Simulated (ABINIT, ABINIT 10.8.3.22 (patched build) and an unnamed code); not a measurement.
# TlBr (Pm-3m): Bethe-Salpeter spectra with ABINIT

Wanted: excitons and ε₂ of TlBr (Pm-3m), with cost.

Method: PBE and many-body steps on it, plane waves, in ABINIT 10.8.3.22 (patched build) and the unnamed code.

## Step 1: The structure

It takes space group Pm-3m (No. 221, cubic). The conventional cell has a = 3.980 Å, b = 3.980 Å, c = 3.980 Å, α = 90.00°, β = 90.00°, γ = 90.00°. Nearest to Tl lie 8 Br at 3.45 Å. Nearest to Br lie 8 Tl at 3.45 Å. Farther neighbours and most contacts between anions are not listed.

The cell and positions come from the Crystallography Open Database and are kept as given unless a step says otherwise. Spin-orbit coupling is left out unless a step names it.

## Step 2: Empty states on the mesh, 2×2×2 mesh, 44 bands

This step: ABINIT 10.8.3.22 (patched build); DFT, PBE, plane waves, norm-conserving pseudopotentials.

The sums over transitions need many empty states on a uniform mesh; this step solves for them.

Input file run.abi:

```
acell 3*1.0 Angstrom
rprim 
  3.980000000000 0.000000000000 0.000000000000
  0.000000000000 3.980000000000 0.000000000000
  0.000000000000 0.000000000000 3.980000000000
ntypat 2
znucl 81 35
natom 2
typat 1 2
xred 
  0.000000000000 0.000000000000 0.000000000000
  0.500000000000 0.500000000000 0.500000000000
pp_dirpath "pseudos"
pseudos "Tl.upf, Br.upf"
ecut 27
ngkpt 2 2 2
nshiftk 1
shiftk 0 0 0
kptopt 1
chksymbreak 0
iscf -2
irdden 1
istwfk *1
nband 44
nbdbuf 4
tolwfr 1e-09
nstep 60
prtvol 0
indata_prefix "in"
outdata_prefix "out"
tmpdata_prefix "tmp"
```

Command:

```bash
$ abinit run.abi > log
```

Numbers of over 12 decimals in the logs are rounded to 6 here.

Output:

```text
.Version 10.8.3.22 of ABINIT. v10.8.2 released Aug 2026.

 Symmetries : space group Pm -3 m (#221); Bravais cP (primitive cubic)
[... echo of the input left out ...]
== DATASET  1 ==================================================================
-   mpi_nproc: 1, omp_nthreads: -1 (-1 if OMP is not activated)

--- !DatasetInfo
iteration_state: {dtset: 1, }
dimensions: {natom: 2, nkpt: 4, mband: 44, nsppol: 1, nspinor: 1, nspden: 1, mpw: 2897, }
cutoff_energies: {ecut:  27.0, pawecutdg:  -1.0, }
[...]
0.83858    0.83858    0.83858    0.86891    0.95876    0.95876    0.95876    1.02424
   1.15468    1.15468    1.20155    1.20155    1.20155    1.35438    1.37017    1.37017
   1.37017    1.38484    1.38484    1.38484
 prteigrs : prtvol=0 or 1, do not print more k-points.

== END DATASET(S) ==============================================================
================================================================================

 -outvars: echo values of variables after computation  --------
            nband          44
             nkpt           4
          spgroup         221
 [... the other variables as echoed above ...]

 Calculation completed.
```

It took 8.5 s on 1 MPI rank of Arm Neoverse V2, shared host; peak memory 0.07 GiB.

Numbers from this step:

```yaml
gap: 1.863 eV
k_of_the_valence_top: 0.5, 0, 0
k_of_the_conduction_bottom: 0.5, 0, 0
least_direct_gap: 1.863 eV
k_points_computed: 4
lowest_point_of_the_top_converged_band_above_the_valence_top: 30.63 eV
```

On this mesh the gap is 1.863 eV.

The density comes from a self-consistent run that is not shown.

## Step 3: Screening, 2×2×2 mesh, 40 bands, screening to 98 eV

The RPA dielectric matrix is built and inverted for each q.

This step: RPA screening on PBE, plane waves, norm-conserving pseudopotentials.

run.abi: that of step 2 with these lines changed.

```diff
@@ -20,10 +20,11 @@
 chksymbreak 0
-iscf -2
-irdden 1
 istwfk *1
-nband 44
-nbdbuf 4
-tolwfr 1e-09
-nstep 60
-prtvol 0
+occopt 1
+irdwfk 1
+optdriver 3
+nband 40
+ecuteps 3.6
+inclvkb 2
+awtr 1
+symchi 1
 indata_prefix "in"
```

Command:

```bash
$ abinit run.abi > log
```

Output:

```text
.Version 10.8.3.22 of ABINIT. v10.8.2 released Aug 2026.

 Symmetries : space group Pm -3 m (#221); Bravais cP (primitive cubic)
[... echo of the input left out ...]
== DATASET  1 ==================================================================
-   mpi_nproc: 1, omp_nthreads: -1 (-1 if OMP is not activated)

--- !DatasetInfo
iteration_state: {dtset: 1, }
dimensions: {natom: 2, nkpt: 4, mband: 40, nsppol: 1, nspinor: 1, nspden: 1, mpw: 2897, }
cutoff_energies: {ecut:  27.0, pawecutdg:  -1.0, }
[...]
--------------------------------------------------------------------------------
[... chi0 elements left out ...]
 For q-point:  0.000010 0.000020 0.000030
  dielectric constant =  15.9453
  dielectric constant without local fields =  18.1386

  Average fulfillment of the sum rule on Im[epsilon] for q-point    1 :     49.75  [%]
[... wings left out ...]
  q-point number  2        q = ( 0.500000, 0.000000, 0.000000) [r.l.u.]
--------------------------------------------------------------------------------
[... chi0 elements left out ...]
  Average fulfillment of the sum rule on Im[epsilon] for q-point    2 :     68.31  [%]

 [... 2 further q-points ...]
```

Run time: 3.4 s. Hardware: 1 MPI rank; peak memory 0.11 GiB.

Numbers from this step:

| Item | Value |
| --- | --- |
| ε∞ with local fields, on this mesh, along the program's q direction | 15.95 |
| the same without local fields | 18.14 |
| plasma frequency | 20.91 eV |
| plane waves in the screening matrix | 147 |

Local fields lower ε∞ by 12 %. On a Γ-centred mesh this coarse the value itself is usually too large, while a short band sum pulls it down.

## Step 4: Self-energy, 2×2×2 mesh, 40 bands, screening to 98 eV

The self-energy is evaluated for the states that the input lists, and the levels follow from it, in one-shot runs by the linearised quasiparticle equation.

This step: G0W0 on PBE, plane waves, norm-conserving pseudopotentials.

run.abi: that of step 3 with these lines changed.

```diff
@@ -23,8 +23,17 @@
 irdwfk 1
-optdriver 3
+optdriver 4
 nband 40
+gwcalctyp 0
+ecutsigx 27
+symsigma 1
+nkptgw 2
+kptgw 
+  0.5000000000 0.0000000000 0.0000000000
+  0.0000000000 0.0000000000 0.0000000000
+bdgw 
+  8 13
+  8 12
 ecuteps 3.6
-inclvkb 2
-awtr 1
-symchi 1
+irdscr 1
+ppmodel 1
 indata_prefix "in"
```

Command:

```bash
$ abinit run.abi > log
```

Output:

```text
.Version 10.8.3.22 of ABINIT. v10.8.2 released Aug 2026.

 Symmetries : space group Pm -3 m (#221); Bravais cP (primitive cubic)
[... echo of the input left out ...]
== DATASET  1 ==================================================================
-   mpi_nproc: 1, omp_nthreads: -1 (-1 if OMP is not activated)

--- !DatasetInfo
iteration_state: {dtset: 1, }
dimensions: {natom: 2, nkpt: 4, mband: 40, nsppol: 1, nspinor: 1, nspden: 1, mpw: 2897, }
cutoff_energies: {ecut:  27.0, pawecutdg:  -1.0, }
[...]
Band     E0 <VxcDFT>   SigX SigC(E0)      Z dSigC/dE  Sig(E)    E-E0       E
[...]
11   9.211  -7.982  -3.334  -3.852   0.813  -0.229  -7.334   0.647   9.858
       12   9.211  -7.982  -3.334  -3.852   0.813  -0.229  -7.334   0.647   9.858

== END DATASET(S) ==============================================================
================================================================================

 -outvars: echo values of variables after computation  --------
           etotal      0.0000000000E+00
            nband          40
             nkpt           4
          spgroup         221
 [... the other variables as echoed above ...]

 Calculation completed.
```

The job ended after 3.9 s (1 MPI rank; peak memory 0.12 GiB).

Numbers from this step:

```
G0W0 gap on the points computed              : 2.270 eV
starting gap on the mesh                     : 1.863 eV
k of the valence top                         : 0.5, 0, 0
k of the conduction bottom                   : 0.5, 0, 0
least direct G0W0 gap on the computed points : 2.270 eV
```

The gap on the mesh goes from 1.86 eV to 2.27 eV, a correction of +0.41 eV.

The gap opens by 0.407 eV; the next steps shift the empty bands rigidly by 0.407 eV.

## Step 5: Excitons

Optical absorption needs the electron-hole interaction, solved here in a basis of vertical transitions on the mesh.

This step: Bethe-Salpeter equation on PBE with a scissors shift, plane waves, norm-conserving pseudopotentials.

run.abi: that of step 4 with these lines changed.

```diff
@@ -23,17 +23,17 @@
 irdwfk 1
-optdriver 4
-nband 40
-gwcalctyp 0
-ecutsigx 27
-symsigma 1
-nkptgw 2
-kptgw 
-  0.5000000000 0.0000000000 0.0000000000
-  0.0000000000 0.0000000000 0.0000000000
-bdgw 
-  8 13
-  8 12
+optdriver 99
+bs_calctype 1
+mbpt_sciss 0.407 eV
+bs_loband 7
+nband 13
+bs_exchange_term 1
+bs_coulomb_term 11
+bs_coupling 0
+bs_algorithm 1
+bs_freq_mesh 0 8 0.05 eV
+zcut 0.15 eV
 ecuteps 3.6
+ecutwfn 13.5
+inclvkb 2
 irdscr 1
-ppmodel 1
 indata_prefix "in"
```

Command:

```bash
$ abinit run.abi > log
```

Output:

```text
.Version 10.8.3.22 of ABINIT. v10.8.2 released Aug 2026.

 Symmetries : space group Pm -3 m (#221); Bravais cP (primitive cubic)
[... echo of the input left out ...]
== DATASET  1 ==================================================================
-   mpi_nproc: 1, omp_nthreads: -1 (-1 if OMP is not activated)

--- !DatasetInfo
iteration_state: {dtset: 1, }
dimensions: {natom: 2, nkpt: 4, mband: 13, nsppol: 1, nspinor: 1, nspden: 1, mpw: 1024, }
cutoff_energies: {ecut:  13.5, pawecutdg:  -1.0, }
electrons: {nelect:   2.00000000E+01, charge:   0.00000000E+00, occopt:   1.00000000E+00, tsmear:   1.00000000E-02, }

 Exciton: Calculation of dielectric properties by solving the Bethe-Salpeter equation
 in frequency domain and reciprocal space on a transitions basis set.
 Based on a program developed by L. Reining, V. Olevano, F. Sottile,
 S. Albrecht, and G. Onida. Incorporated in ABINIT by M. Giantomassi.

.Using double precision arithmetic ; gwpc =  8

[... cell and pseudopotentials left out ...]
--------------------------------------------------------------------------------

 ==== K-mesh for the wavefunctions ====
 Number of points in the irreducible wedge :     4
[... list of points left out ...]
 Together with 48 symmetry operations and time-reversal symmetry
 yields     8 points in the full Brillouin Zone.

 ==== Q-mesh for the screening function ====
 Number of points in the irreducible wedge :     4
[... list of points left out ...]
 Together with 48 symmetry operations and time-reversal symmetry
 yields     8 points in the full Brillouin Zone.

 vcoul_init : cutoff-mode = AUXILIARY_FUNCTION
 q-points for optical limit:   1
     1)      0.000010    0.000020    0.000030
 setmesh: FFT mesh size selected  =    20x   20x   20
          total number of points  =         8000

 ==== Fundamental parameters for the solution of the Bethe-Salpeter equation: ====
 Algorithm: Direct diagonalization.
 Dimension of the v, W matrices,  npweps  = 147
 Cutoff for the wavefunctions,    npwwfn  = 1021
 Number of k-points in the IBZ,   nkibz   = 4
 Highest empty band included,     nband   = 13
 === Spin UP ===
 Number of resonant transitions          96
 Lowest occupied state                   7
 Highest occupied state                  10
 Lowest unoccupied state                 11
 Highest unoccupied state                13
 Minimum frequency [eV]           Emin    =   0.00
 Maximum frequency [eV]           Emax    =   8.00
 Frequency step [eV]              dE      =   0.05
 Lorentzian broadening [eV]       eta     =   0.15
 RPA L0 with KS energies and KS wavefunctions
 Scissors operator energy [eV] =          0.41
 Local fields effects (v term) included
 Excitonic effects (W term) included
 Full W_GG' included
 W is read from an external SCR file
 Resonant-only calculation (Hermitian case)

 Calculating epsilon_Macro(q-->0,w), along the following directions:
 q = (  1.197022  0.000000  0.000000) [r.l.u.]
 q = (  0.000000  1.197022  0.000000) [r.l.u.]
 q = (  0.000000  0.000000  1.197022) [r.l.u.]
 q = (  1.197022  0.000000  0.000000) [r.l.u.]
 q = (  0.000000  1.197022  0.000000) [r.l.u.]
 q = (  0.000000  0.000000  1.197022) [r.l.u.]
 Number of electrons calculated from density =   19.9683; Expected =   20.0000
 average of density, n =  0.046935
 r_s =    1.7198
 omega_plasma =   20.8979 [eV]

. Writing resonant excitonic Hamiltonian on file out_BSR; file size=   0.00 [Gb].
 Direct diagonalization of the resonant excitonic Hamiltonian, Matrix size= 96
. Using LAPACK sequential version.
 Excitonic eigenvalues in eV up to n=   32
   2.11266   2.11296   2.11299   2.76203   2.76229   2.76232   2.93270   2.93271
   2.93280   4.25205   4.25205   4.25206   4.25761   4.27202   4.27203   4.31374
   4.31480   4.31481   5.26562   5.26786   5.26786   5.72017   5.72105   5.72251
   5.77036   5.77043   5.77262   5.96491   5.96497   5.96517   6.03035   6.03063

 First excitonic eigenvalue=    2.11 [eV]
 Last  excitonic eigenvalue=   12.38 [eV]

 GW  direct gap       2.27  0.00 [eV]
 EXC direct gap       2.11  0.00 [eV]
 EXC binding energy   0.16  0.00 [eV]

 Excitonic eigenvalues up to the GW energy gap [eV]
  1 (  2.11  0.00)
  2 (  2.11  0.00)
  3 (  2.11  0.00)

 Macroscopic dielectric function:
 omega [eV] <KS_RPA_nlf>  <GW_RPA_nlf>  <BSE>
   0.0000  16.9364   0.0000  14.7502   0.0000  16.8849   0.0000
   0.0500  16.9434   0.0425  14.7543   0.0252  16.8912   0.0385
   0.1000  16.9642   0.0853  14.7668   0.0506  16.9101   0.0772
   0.1500  16.9991   0.1286  14.7876   0.0762  16.9418   0.1163
   0.2000  17.0482   0.1729  14.8169   0.1022  16.9864   0.1562
   0.2500  17.1120   0.2184  14.8548   0.1286  17.0441   0.1969
   0.3000  17.1908   0.2656  14.9015   0.1557  17.1154   0.2389
   0.3500  17.2852   0.3146  14.9572   0.1835  17.2006   0.2823
   0.4000  17.3959   0.3661  15.0221   0.2122  17.3002   0.3275
   0.4500  17.5238   0.4205  15.0966   0.2420  17.4149   0.3748

 Writing KS-RPA macroscopic dielectric function without local fields to file: out_RPA_NLF_MDF
 Writing GW-RPA macroscopic dielectric function without local fields to file: out_GW_NLF_MDF
 Writing EXC Macroscopic dielectric function to file: out_EXC_MDF

== END DATASET(S) ==============================================================
================================================================================

 -outvars: echo values of variables after computation  --------
           etotal      0.0000000000E+00
            nband          13
             nkpt           4
          spgroup         221
 [... the other variables as echoed above ...]

 Calculation completed.
```

It took 2.1 s on 1 MPI rank; peak memory 0.07 GiB.

This step gave:

```
direct gap of the transition levels                            : 2.270 eV
transitions in the window                                      : 96
first strong exciton (over a fiftieth of the strongest listed) : 2.113 eV
lowest state                                                   : 2.113 eV
binding of the lowest state below the direct gap               : 0.1573 eV
Coulomb term of one mesh cell                                  : 0.3222 eV
```

The binding is 0.49 times the screened Coulomb term of one mesh cell (0.32 eV), so it is not shown settled.

The lowest state lies at 2.113 eV, 0.157 eV under the direct gap.

Lines within 3 meV are set at the lowest of them, and the highest group, which the list may cut short, is left out. Exciton lines, with heights relative to the strongest:

```
position (eV)  lines merged  oscillator strength, relative
        2.113             3                            100
        2.762             3                             64
        2.933             3                            0.0
        4.252             3                            0.0
        4.258             1                            0.0
        4.272             2                            0.0
```

The ε₂ has structure finer than the step of the table below, so its rows give means over 0.2 eV, whole bins alone (the curve runs from 0 to 7.95 eV). Peaks (eV: height): BSE 2.10: 61.6, 2.75: 41.8, 4.30: 20.2, 5.95: 15.9; no electron-hole interaction 2.25: 42.3, 3.05: 50.3, 4.45: 19.7, 5.30: 12.1, 6.20: 19.5; Kohn-Sham, no shift 1.85: 42.7, 2.65: 50.8, 4.05: 19.9, 4.90: 12.2, 5.75: 19.4.

Mean over the three Cartesian directions of q; broadening 0.15 eV; transition window only. Limits: finite bands, cutoff and mesh; exchange with frozen shells missing; no spin-orbit coupling; coarse k mesh; exciton not shown settled in the k mesh. Table of ε₂ by photon energy; means over each step:

```
photon energy (eV)    BSE  no electron-hole interaction  Kohn-Sham, no shift
               0.2  0.157                         0.103                0.174
               0.4  0.329                         0.213                0.368
               0.6  0.536                         0.341                0.611
               0.8  0.808                         0.501                0.951
               1.0   1.20                         0.717                 1.49
               1.2   1.83                          1.03                 2.47
               1.4   2.97                          1.54                 4.71
               1.6   5.48                          2.49                 11.9
               1.8   13.0                          4.65                 34.4
               2.0   40.7                          11.5                 26.3
               2.2   46.7                          33.7                 12.3
               2.4   20.0                          27.2                 16.5
               2.6   24.7                          12.5                 41.3
               2.8   35.7                          16.0                 29.6
               3.0   14.0                          40.5                 9.82
               3.2   5.76                          30.7                 4.84
               3.4   3.45                          10.2                 3.45
               3.6   2.74                          4.95                 3.59
               3.8   2.96                          3.49                 6.35
               4.0   4.98                          3.58                 16.1
               4.2   13.6                          6.17                 12.1
               4.4   15.3                          15.8                 4.96
               4.6   5.61                          12.6                 4.38
               4.8   3.23                          5.08                 8.81
               5.0   3.83                          4.34                 9.10
               5.2   8.14                          8.59                 4.27
               5.4   6.70                          9.33                 4.28
               5.6   4.39                          4.35                 9.81
               5.8   8.52                          4.22                 17.1
               6.0   13.7                          9.45                 7.21
               6.2   5.50                          17.3                 3.52
               6.4   2.50                          7.49                 4.33
               6.6   2.25                          3.57                 6.31
               6.8   3.84                          4.24                 2.87
               7.0   2.62                          6.37                 1.59
               7.2   1.30                          2.97                 1.85
               7.4   1.24                          1.61                 2.89
               7.6   2.36                          1.82                 1.65
               7.8   2.62                          2.90                 1.17
```

[end of part 1 of 3]

[Paths, hosts, dates, memory and timing lines, banners, echoed tables and standing remarks are left out of the program output.]

[Logs are printed without paths, hosts, clocks, repeated set-up lines and the standing remarks that a program may print on its own settings, such as how far it seeks lower states.]

[Runs of the session that timed out or met a known fault of the program may be left out.]

[Hosts, paths, dates, database ids (printed as entryN), source tags and the programs' standing remarks are cut or masked in the printed files.]

[G0W0 gaps are taken among the corrected bands and points alone; a level outside them can change the order at an edge.]

[Where the unnamed code stands beside ABINIT at settings called matched, ABINIT's density can come from a denser mesh and the files from another edition; pairs whose starting gaps differed by over 0.03 eV were left out, so agreement reads better than it is.]
